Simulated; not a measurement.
# GaAs (F-43m): converging the G0W0 gap

How do accuracy and time trade against each other in G0W0 on GaAs (F-43m)?

Main program and level: unnamed code; G0W0 on PBE, plane waves, PAW.

Most raw output is cut from this account.

### Step 1. The structure

It takes space group F-43m (No. 216, cubic). The conventional cell has a = 5.654 Å, b = 5.654 Å, c = 5.654 Å, α = 90.00°, β = 90.00°, γ = 90.00°. Nearest to Ga lie 4 As at 2.45 Å. As has 4 Ga at 2.45 Å nearest. Farther neighbours are not listed.

The cell and positions come from the Crystallography Open Database and are kept as given unless a step says otherwise. The default PAW set here is soft_1. Its files were made with PBE.

### Step 2. 47 empty bands, screening to 60 eV

Now the one-shot GW correction: screening in the RPA, then the self-energy of the levels asked for.

input.yaml

```yaml
crystal:
  lattice:
    - [0.0, 2.82685, 2.82685]
    - [2.82685, 0.0, 2.82685]
    - [2.82685, 2.82685, 0.0]
  atoms:
    - { symbol: Ga, position: [0.0, 0.0, 0.0] }
    - { symbol: As, position: [0.25, 0.25, 0.25] }
kpoints:
  mp_grid: { grid: [6, 6, 6] }
hamiltonian:
  xc: pbe
  pseudopotentials: { kind: paw, paw: { folder: "./paw" } }
scf:
  occupations: { method: fixed }
gw:
  n_empty_bands: 47
  ecut_chi: 60
  qp_bands: [v2, c2]
  qp_kpoints: band_edges
  screening: { model: contour_deformation }
```

The run is started by

```sh
dft run input.yaml --threads 3 --pin off --max-ram 92160MiB --backend cuda --events-out ev --progress --plain --runs-dir out --devices 1 --max-vram 13GiB
```

The job ended after 21 s (1 × NVIDIA H100 80GB HBM3 (shared by 6 runs) with 3 threads of AMD EPYC 7R13 (Zen 3), shared host; peak memory 1 GiB; 7 s of CPU time).

This step gave:

- bands summed: 61
- RPA ε∞ on this mesh (eigenvalues): 50.00, 50.00, 50.00
- plane waves in the screening matrix: 59
- q-points in the mesh: 216
- G0W0 gap on the mesh: 1.348 eV
- k of the valence top: 0, 0, 0
- k of the conduction bottom: 0, 0, 0
- starting gap on the mesh: 0.5160 eV
- Z at the valence top: 0.7513
- Z at the conduction bottom: 0.7613
- least direct G0W0 gap on the computed points: 1.348 eV

The gap on the mesh goes from 0.52 eV to 1.35 eV, a correction of +0.83 eV. The program marks an edge row as in doubt. Between the two edge states, bare exchange in place of the xc potential would open the gap by 5.55 eV, and correlation takes back 4.72 eV.

### Step 3. 134 empty bands, screening to 120 eV

Bands and screening cutoff are moved together, since each hides the error of the other.

Changes to input.yaml since step 2:

```diff
@@ -16,4 +16,4 @@
 gw:
-  n_empty_bands: 47
-  ecut_chi: 60
+  n_empty_bands: 134
+  ecut_chi: 120
   qp_bands: [v2, c2]
```

The job ended after 21 s (1 × NVIDIA H100 80GB HBM3 (shared by 6 runs) with 3 threads; peak memory 1.1 GiB; 9.6 s of CPU time).

Numbers from this step:

- bands summed: 148
- RPA ε∞ on this mesh (eigenvalues): 50.11, 50.11, 50.11
- plane waves in the screening matrix: 137
- q-points in the mesh: 216
- G0W0 gap on the mesh: 1.285 eV
- k of the valence top: 0, 0, 0
- k of the conduction bottom: 0, 0, 0
- starting gap on the mesh: 0.5160 eV
- Z at the valence top: 0.7492
- Z at the conduction bottom: 0.7607
- least direct G0W0 gap on the computed points: 1.285 eV

Against the run with 6×6×6 mesh, 47 empty bands, screening to 60 eV, the gap moves by −0.06 eV.

### Step 4. 290 empty bands, screening to 200 eV

Changes to input.yaml since step 3:

```diff
@@ -16,4 +16,4 @@
 gw:
-  n_empty_bands: 134
-  ecut_chi: 120
+  n_empty_bands: 290
+  ecut_chi: 200.0
   qp_bands: [v2, c2]
```

The job ended after 12 s (1 × NVIDIA H100 80GB HBM3 (shared by 6 runs) with 3 threads; peak memory 1.4 GiB).

This step gave:

```
bands summed                                 : 304
RPA ε∞ on this mesh (eigenvalues)            : 50.14, 50.14, 50.14
plane waves in the screening matrix          : 283
G0W0 gap on the mesh                         : 1.197 eV
k of the valence top                         : 0, 0, 0
k of the conduction bottom                   : 0, 0, 0
starting gap on the mesh                     : 0.5160 eV
least direct G0W0 gap on the computed points : 1.197 eV
```

Against the run with 6×6×6 mesh, 134 empty bands, screening to 120 eV, the gap moves by −0.09 eV.

### Step 5. Changing the k mesh: 4×4×4 mesh, 134 empty bands, screening to 120 eV

Only the mesh changes. It samples the long-range screening, which converges on its own terms. Bands and cutoff differ from the step before, so it is read against an earlier run that matches them.

Changes to input.yaml since step 4:

```diff
@@ -9,3 +9,3 @@
 kpoints:
-  mp_grid: { grid: [6, 6, 6] }
+  mp_grid: { grid: [4, 4, 4] }
 hamiltonian:
@@ -16,4 +16,4 @@
 gw:
-  n_empty_bands: 290
-  ecut_chi: 200.0
+  n_empty_bands: 134
+  ecut_chi: 120
   qp_bands: [v2, c2]
```

The job ended after 14 s (1 × NVIDIA H100 80GB HBM3 (shared by 6 runs) with 3 threads; peak memory 1.1 GiB; 5.4 s of CPU time).

Numbers from this step:

- bands summed: 148
- RPA ε∞ on this mesh (eigenvalues): 140.4, 140.4, 140.4
- plane waves in the screening matrix: 137
- G0W0 gap on the mesh: 1.301 eV
- k of the valence top: 0, 0, 0
- k of the conduction bottom: 0, 0, 0
- starting gap on the mesh: 0.5070 eV
- least direct G0W0 gap on the computed points: 1.301 eV

Against the run with 6×6×6 mesh, 134 empty bands, screening to 120 eV, the gap moves by +0.016 eV.

### Step 6. Changing the frequency model: 6×6×6 mesh, 134 empty bands, screening to 120 eV, plasmon pole

A plasmon pole stands in for the full frequency dependence of the screening; this run shows what that costs in accuracy.

Changes to input.yaml since step 5:

```diff
@@ -9,3 +9,3 @@
 kpoints:
-  mp_grid: { grid: [4, 4, 4] }
+  mp_grid: { grid: [6, 6, 6] }
 hamiltonian:
@@ -20,2 +20,2 @@
   qp_kpoints: band_edges
-  screening: { model: contour_deformation }
+  screening: { model: godby_needs }
```

Wall time 24 s (1 × NVIDIA H100 80GB HBM3 (shared by 6 runs) with 3 threads); peak memory 1.3 GiB.

Numbers from this step:

```yaml
bands_summed: 148
plasmon_pole_fit_frequency: 29.23 eV
rpa_eps_infinity_on_this_mesh_eigenvalues: 50.11, 50.11, 50.11
plane_waves_in_the_screening_matrix: 137
g0w0_gap_on_the_mesh: 1.385 eV
k_of_the_valence_top: 0, 0, 0
k_of_the_conduction_bottom: 0, 0, 0
starting_gap_on_the_mesh: 0.5160 eV
least_direct_g0w0_gap_on_the_computed_points: 1.385 eV
```

Against the run with 6×6×6 mesh, 134 empty bands, screening to 120 eV, the gap moves by +0.10 eV.

### Step 7. Changing the files: 6×6×6 mesh, 134 empty bands, screening to 120 eV, hard PAW files

Other atomic data (hard PAW) test the pseudisation: the cutoff goes from 420 to 1020 eV and the valence electrons from 28 to 36, which opens shells that were frozen.

input.yaml, the sections that differ from step 6:

```yaml
hamiltonian:
  xc: pbe
  pseudopotentials: { kind: paw, source: dft }
gw:
  n_empty_bands: 134
  ecut_chi: 120
  qp_bands: [v2, c2]
  qp_kpoints: band_edges
  screening: { model: contour_deformation }
# crystal, kpoints, scf: as in step 6
```

Wall time 30 s (1 × NVIDIA H100 80GB HBM3 (shared by 6 runs) with 3 threads); peak memory 1.3 GiB.

Numbers from this step:

| Property | Result |
| --- | --- |
| bands summed | 152 |
| RPA ε∞ on this mesh (eigenvalues) | 49.71, 49.71, 49.71 |
| plane waves in the screening matrix | 137 |
| G0W0 gap on the mesh | 1.284 eV |
| k of the valence top | 0, 0, 0 |
| k of the conduction bottom | 0, 0, 0 |
| starting gap on the mesh | 0.5181 eV |
| least direct G0W0 gap on the computed points | 1.284 eV |

Against the run with 6×6×6 mesh, 134 empty bands, screening to 120 eV, the gap moves by −0.001 eV.

### Step 8. Side by side

Times are wall times on 1 × NVIDIA H100 80GB HBM3 (shared by 6 runs) with 3 threads of AMD EPYC 7R13 (Zen 3), shared host, good to a factor of about two.

```
 mesh        files            frequency  bands summed  cutoff (eV)  start (eV)  G0W0 (eV)  time  host memory (GiB)
6×6×6  default PAW  contour deformation            61           60       0.516      1.348  21 s                1.0
6×6×6  default PAW  contour deformation           148          120       0.516      1.285  21 s                1.1
6×6×6  default PAW  contour deformation           304          200       0.516      1.197  12 s                1.4
4×4×4  default PAW  contour deformation           148          120       0.507      1.301  14 s                1.1
6×6×6  default PAW         plasmon pole           148          120       0.516      1.385  24 s                1.3
6×6×6     hard PAW  contour deformation           152          120       0.518      1.284  30 s                1.3
```

How the two edges are built up, in eV (the quasiparticle level is the starting level plus Σx plus Σc less Vxc):

```
      run               edge  start      Σx     Σc     Vxc     Z    QP
 61 bands        valence top   7.93  -16.87   1.41  -15.32  0.75  7.79
 61 bands  conduction bottom   8.45  -12.04  -3.31  -16.05  0.76  9.14
148 bands        valence top   7.93  -16.87   1.09  -15.32  0.75  7.48
148 bands  conduction bottom   8.45  -12.04  -3.69  -16.05  0.76  8.76
304 bands        valence top   7.93  -16.87   0.96  -15.32  0.75  7.35
304 bands  conduction bottom   8.45  -12.04  -3.91  -16.05  0.76  8.55
```

### Step 9. Outcome

| Property | Result |
| --- | --- |
| 61 bands, 60 eV | 1.348 eV |
| 148 bands, 120 eV | 1.285 eV |
| 304 bands, 200 eV | 1.197 eV |
| estimated limit in bands and cutoff | 1.11 eV |
| mesh and start | 6×6×6, PBE |

**Reading.** A line in one over the bands through the two highest rungs gives 1.11 eV, −0.08 eV from the top rung; the pair below gives 1.24 eV, so the estimate is still falling. The rungs stand 0.23 eV (61 bands), 0.17 eV (148 bands) and 0.08 eV (304 bands) from it. From 61 to 304 bands the gap moves by −0.15 eV. Σc changes by −0.44 eV at the valence top and −0.60 eV at the conduction bottom, so the levels themselves move more than the gap between them. On the 4×4×4 mesh in place of 6×6×6 the gap differs by +0.02 eV, of which −0.01 eV is already in the start. The plasmon-pole model gives +0.10 eV against contour deformation, 13 % of the correction, and saved no time in this program. Hard PAW files move the gap by −0.001 eV at equal bands and cutoff, +0.002 eV of it in the start. The 6×6×6 mesh is coarse for this cell (its supercell is 24 Å along the shortest edge). The RPA ε∞ on it, from the PBE start, is 50.14; such meshes misread the long-range screening, most where the gap is narrow. The RPA ε∞ on this mesh reaches over 25; with a narrow direct gap a coarse mesh can overstate it, and the correction is then too small. The many-body steps are scalar-relativistic: spin-orbit coupling is not in them.

[Paths, hosts, dates, memory and timing lines, banners, echoed tables and standing remarks are left out of the program output.]

[Logs are printed without paths, hosts, clocks, repeated set-up lines and the standing remarks that a program may print on its own settings, such as how far it seeks lower states.]

[Runs of the session that timed out or met a known fault of the program may be left out.]

[Cells called generated may have been cut or substituted from an entry of the Crystallography Open Database or the Materials Project.]

[Hosts, paths, dates, database ids (printed as entryN), source tags and the programs' standing remarks are cut or masked in the printed files.]
